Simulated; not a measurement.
## Cost against accuracy in the optics of Na2H2Pt (model structure)

Aim: to see which settings the spectrum of Na2H2Pt (model structure) depends on, and what each costs. The cell was made here by substitution or stacking, whether or not such a phase is known.

Method: DFT, PBE, plane-wave PAW, default files, scalar-relativistic, independent-particle optical response without local fields.

**1. The structure**

The cell holds 5 atoms: 1 Pt, 2 Na and 2 H. Its edges and angles: a = 3.715 Å, b = 5.088 Å, c = 31.400 Å, α = 90.0°, β = 90.0°, γ = 43.1°. All Li replaced by Na in a single layer of Li2H2Pt. Vacuum lies along c. The height across the vacuum is the one that the program set for its solve, not the one typed.

**2. Relaxation**

Spectra hang on bond lengths, so the cell is first brought to its minimum.

This step: DFT, PBE, plane-wave PAW, default files, scalar-relativistic, relaxation.

input.yaml

```yaml
crystal:
  lattice:
    - [3.71483072, 0.0, 0.0]
    - [3.71483072, 3.47635034, 0.0]
    - [0.0, 0.0, 19.30264638]
  atoms:
    - { symbol: Pt, position: [0.0, 0.0, 0.5] }
    - { symbol: Na, position: [0.0, 0.5, 0.41734644] }
    - { symbol: Na, position: [0.0, 0.5, 0.58265356] }
    - { symbol: H, position: [0.0, 0.0, 0.40156205] }
    - { symbol: H, position: [0.0, 0.0, 0.59843795] }
  periodic: [true, true, false]
kpoints:
  mp_grid: { grid: [10, 10, 1] }
scf:
  occupations: { method: fermi_dirac, width: 0.05 }
hamiltonian:
  xc: pbe
  pseudopotentials: { kind: paw }
output:
  forces: true
  stress: true
relax:
  f_tol: 0.02
  max_steps: 50
  cell: {}
```

Started as:

```sh
dft run input.yaml --threads 4 --pin off --max-ram 8192MiB --backend cpu --events-out ev --progress --plain --runs-dir out
```

Numbers of over 12 decimals in the logs are rounded to 6 here.

The program printed:

```text
[...]
cell:  # Å, volume = 404.0477 Å³
    - [3.667099, 0.0, 0.0]
    - [3.667099, 3.508925, 0.0]
    - [0.0, 0.0, 31.400452]
  atoms:
    - { symbol: Pt, position: [0, 0, 0.307363] }
    - { symbol: Na, position: [5.551115123125783e-17, 0.500000, 0.259679] }
    - { symbol: Na, position: [5.551115123125783e-17, 0.500000, 0.355046] }
    - { symbol: H, position: [0, 0, 0.253895] }
    - { symbol: H, position: [0, 0, 0.360830] }
[key lines of the parts left out:]
SCF converged after 7 iterations
Free energy (F): -15528.870842 eV
Fermi energy:    -1.832890 eV
P = ½ c Tr σ = -0.0169 N/m
```

Elapsed: 21 s, on 4 threads of Intel Xeon Platinum 8488C (Sapphire Rapids), shared host; peak memory 0.92 GiB.

With the open boundary the program solves in a cell lengthened to 31.4 Å along the normal; volumes below are of that cell.

Relaxation path:

```csv
step,energy less that of the first step (eV),largest force component (eV/Å),volume (Å³)
1,0.0000,1.6947,405.51
2,-0.4538,0.2971,404.49
3,-0.4560,0.2874,404.86
4,-0.4775,0.0425,405.64
5,-0.4783,0.0039,404.70
6,-0.4784,0.0031,404.05
7*,-0.4783,0.0031,404.05
```

Relaxation steps marked * repeat the geometry before them on a plane-wave basis chosen anew for their cell, so energy and pressure can jump there.

Forces are held to the 8 operations that the run works with; a distortion that breaks them can't arise in this run.

```csv
cell as run,before,after,change
a (Å),3.715,3.667,-1.3 %
b (Å),5.088,5.075,-0.2 %
γ (°),43.10,43.74,+1.5 %
```

The atoms that moved most (Å, along periodic axes as changes of fractional coordinates times the final cell, across vacuum about the mean position):

```csv
atom,dx,dy,dz,length
H4,0.000,0.000,0.221,0.221
H5,0.000,0.000,-0.221,0.221
Na3,0.000,0.000,-0.098,0.098
Na2,0.000,0.000,0.098,0.098
```

Final coordinates:

```cif
data_structure
_symmetry_space_group_name_H-M 'P 1'
_symmetry_Int_Tables_number 1
_cell_length_a 3.6671
_cell_length_b 5.0754
_cell_length_c 31.4005
_cell_angle_alpha 90.000
_cell_angle_beta 90.000
_cell_angle_gamma 43.737
_cell_volume 404.05
loop_
_atom_site_label
_atom_site_type_symbol
_atom_site_fract_x
_atom_site_fract_y
_atom_site_fract_z
_atom_site_occupancy
Pt1 Pt 0.00000 0.00000 0.30736 1
Na2 Na 0.00000 0.50000 0.25968 1
Na3 Na 0.00000 0.50000 0.35505 1
H4 H 0.00000 0.00000 0.25389 1
H5 H 0.00000 0.00000 0.36083 1
```

The relaxation ends with a largest force component of 0.0031 eV/Å.

**3. Spectrum**

With the density converged, the vertical transitions are summed over the zone.

This step: DFT, PBE, plane-wave PAW, default files, scalar-relativistic, independent-particle optical response without local fields.

input.yaml

```yaml
crystal:
  lattice:
    - [3.6670992971, 0.0, 0.0]
    - [3.6670992971, 3.5089250683, 0.0]
    - [0.0, 0.0, 18.36]
  atoms:
    - { symbol: Pt, position: [0.0, 0.0, 0.5] }
    - { symbol: Na, position: [0.0, 0.5, 0.418448642] }
    - { symbol: Na, position: [0.0, 0.5, 0.581551358] }
    - { symbol: H, position: [0.0, 0.0, 0.4085562307] }
    - { symbol: H, position: [0.0, 0.0, 0.5914437693] }
kpoints:
  mp_grid: { grid: [14, 14, 1] }
scf:
  occupations: { method: fermi_dirac, width: 0.05 }
hamiltonian:
  xc: pbe
  pseudopotentials: { kind: paw }
output:
  optics:
    e_range: [0, 12]
    de: 0.05
    sigma: 0.15
    drude_damping: 0.05
    nscf_kmesh: { grid: [20, 20, 1] }
    bands: { spectra_wanted_up_to: 12 }
```

The program printed:

```text
[...]
Crystal: 5 atoms, lattice volume = 236.249 Å³
Basis set: ecut = 420 eV, 4631 PW (Γ)
Bands: 24, of which v1, the nominal top of the filled ones, is band 19 counted from 1 (18 counted from 0)
[...]
k-points: 64 of 196
[...]
SCF 1 converged in 10 iterations: F = -15528.875629 eV  dr2 = 1.97e-13
[...]
SCF converged after 10 iterations
Free energy (F): -15528.875629 eV
[...]
Fermi energy:    0.844807 eV
[...]
(head of the table of spectra)
# intraband_term = drude
# n_periodic_directions = 2
# eps1_interband_at_0(xx yy zz xy xz yz) = 6.884870 31.358813 2.194793 0.000000 0.000000 0.000000
# eps1_interband_at_0_completed(xx yy zz) = 6.938977 31.413063 2.243077
# k_sum = mesh_cells
# eps2_relative_error = 0.0003
# drude_weight_relative_error = 0.0035
# eps1_interband_at_0_relative_error = 0.0043
# f_sum_interband_n_eff(xx yy zz) = 13.205098 13.078025 14.875997
# f_sum_interband_n_eff_momentum_only(xx yy zz) = 9.206043 9.150817 10.291266
# fermi_ev = 0.878182
# fermi_mp_grid = 20 20 1
# fermi_mp_shift = 0 0 0
# occupation_method = fermi_dirac
# smearing_width_ev = 5e-2
# drude_damping_ev = 5e-2
# drude_plasma_energy_squared_ev2(xx yy zz xy xz yz) = 3.185410 3.721517 0.000000 0.000000 0.000000 0.000000
# drude_plasma_energy_ev(xx yy zz) = 1.784772 1.929123 0.000000
# f_sum_intraband_n_eff(xx yy zz) = 0.545783 0.637639 0.000000
# f_sum_n_eff(xx yy zz) = 13.750881 13.715664 14.875997 of n_electrons = 38.000000
```

Run time: 61 s. Hardware: 4 threads; peak memory 3 GiB; 3.9 min of CPU time.

Read-outs, printed or worked out from the files:

- strongest absorbance peak: 9.191 eV
- peak absorbance: 7.837 %
- bands summed: 68
- spectra valid up to: 17.71 eV
- program's estimate of the k-sum error in Im epsilon: 0.03 %
- electrons in the f-sum: 13.75

The absorbance of the free sheet has structure finer than the step of the table below, so its rows give means over 0.5 eV, whole bins alone (the curve runs from 0.3 to 12 eV). Peaks (eV: height): E ∥ x 1.75: 7.54, 2.50: 3.64, 6.10: 5.56, 7.90: 6.98, 9.20: 7.83, 10.00: 6.64, 10.55: 6.55; E ∥ y 6.25: 5.27, 8.00: 7.69, 9.10: 5.88, 10.50: 7.21, 10.95: 7.04.

Table of absorbance of the free sheet by photon energy; means over each step:

```csv
photon energy (eV),E ∥ x (%),E ∥ y (%)
1.0,4.99,5.39
1.5,5.56,5.02
2.0,4.85,2.78
2.5,3.32,2.09
3.0,2.49,1.92
3.5,1.95,1.87
4.0,1.61,1.51
4.5,1.55,1.41
5.0,1.61,1.42
5.5,1.54,1.44
6.0,4.03,3.01
6.5,3.87,4.02
7.0,3.19,3.21
7.5,4.34,3.44
8.0,6.44,6.69
8.5,3.61,3.34
9.0,5.97,5.11
9.5,5.33,4.82
10.0,6.17,6.25
10.5,6.18,6.78
11.0,5.01,6.19
11.5,4.35,4.10
```

**4. Coarser mesh, 10×10×1**

The spectrum is a sum over the zone, so the mesh is the first thing to converge.

input.yaml, as its differences from that of step 3:

```diff
@@ -24,3 +24,3 @@
     drude_damping: 0.05
-    nscf_kmesh: { grid: [20, 20, 1] }
+    nscf_kmesh: { grid: [10, 10, 1] }
     bands: { spectra_wanted_up_to: 12 }
```

The program printed:

```text
[...]
Crystal: 5 atoms, lattice volume = 236.249 Å³
Basis set: ecut = 420 eV, 4631 PW (Γ)
Bands: 24, of which v1, the nominal top of the filled ones, is band 19 counted from 1 (18 counted from 0)
[...]
k-points: 64 of 196
[...]
SCF 1 converged in 10 iterations: F = -15528.875629 eV  dr2 = 1.97e-13
[...]
SCF converged after 10 iterations
Free energy (F): -15528.875629 eV
[...]
Fermi energy:    0.844807 eV
[...]
(head of the table of spectra)
# intraband_term = drude
# n_periodic_directions = 2
[...]
# eps1_interband_at_0_completed(xx yy zz) = 6.937588 31.375123 2.243157
# k_sum = mesh_cells
# eps2_relative_error = 0.0007
# drude_weight_relative_error = 0.0186
# eps1_interband_at_0_relative_error = 0.0041
# f_sum_interband_n_eff(xx yy zz) = 13.208494 13.080239 14.879646
# f_sum_interband_n_eff_momentum_only(xx yy zz) = 9.207492 9.087279 10.292822
# fermi_ev = 0.878202
# fermi_mp_grid = 10 10 1
# fermi_mp_shift = 0 0 0
# occupation_method = fermi_dirac
# smearing_width_ev = 5e-2
# drude_damping_ev = 5e-2
[...]
# drude_plasma_energy_ev(xx yy zz) = 1.785077 1.931548 0.000000
# f_sum_intraband_n_eff(xx yy zz) = 0.545970 0.639243 0.000000
# f_sum_n_eff(xx yy zz) = 13.754464 13.719482 14.879646 of n_electrons = 38.000000
```

It took 26 s on 4 threads; peak memory 1.6 GiB; 1.7 min of CPU time.

Numbers from this step:

| Item | Value |
| --- | --- |
| spectra valid up to | 17.75 eV |
| program's estimate of the k-sum error in Im epsilon | 0.07 % |

The absorbance of the free sheet, E ∥ x has structure finer than the step of the table below, so its rows give means over 0.5 eV, whole bins alone (the curve runs from 0.3 to 12 eV). Peaks (eV: height): base run 1.75: 7.54, 2.50: 3.64, 6.10: 5.56, 7.90: 6.98, 9.20: 7.83, 10.00: 6.64, 10.55: 6.55; coarser mesh, 10×10×1 1.75: 7.55, 2.50: 3.64, 6.10: 5.56, 7.90: 6.98, 9.20: 7.83, 10.00: 6.64, 10.55: 6.55.

The runs together, line E ∥ x. Table of absorbance of the free sheet, E ∥ x by photon energy; means over each step:

```csv
photon energy (eV),base run (%),"coarser mesh, 10×10×1 (%)"
1.0,4.99,4.99
1.5,5.56,5.56
2.0,4.85,4.85
2.5,3.32,3.32
3.0,2.49,2.49
3.5,1.95,1.95
4.0,1.61,1.61
4.5,1.55,1.55
5.0,1.61,1.61
5.5,1.54,1.54
6.0,4.03,4.03
6.5,3.87,3.87
7.0,3.19,3.19
7.5,4.34,4.34
8.0,6.44,6.44
8.5,3.61,3.61
9.0,5.97,5.97
9.5,5.33,5.33
10.0,6.17,6.17
10.5,6.18,6.18
11.0,5.01,5.01
11.5,4.35,4.35
```

The strongest peak stays at 9.19 eV, in 43 % of the base run's time.

**5. Outcome**

```json
{
 "strongest absorbance peak": "9.19 eV",
 "peak absorbance": "7.84 %"
}
```

**Reading.** In the base run the highest peak of the absorbance, the carriers’ rise at the lowest energies apart, is 7.8 % of normally incident light, at 9.19 eV (E ∥ x, up to 12 eV). The carriers' damping of 0.05 eV is typed, not computed; it shapes the response at the lowest energies. Spin-orbit coupling is left out although heavy atoms are present. In the base run the cell is 18.4 Å high, and the in-plane polarisability is (ε − 1) times that height over 4π; a run in another cell uses its own height. The Fermi-Dirac width of 0.05 eV acts as an electron temperature of 580 K in the carriers' term.

[Logs are printed without paths, hosts, clocks, repeated set-up lines and the standing remarks that a program may print on its own settings, such as how far it seeks lower states.]

[Hosts, paths, dates, database ids (printed as entryN), source tags and the programs' standing remarks are cut or masked in the printed files.]
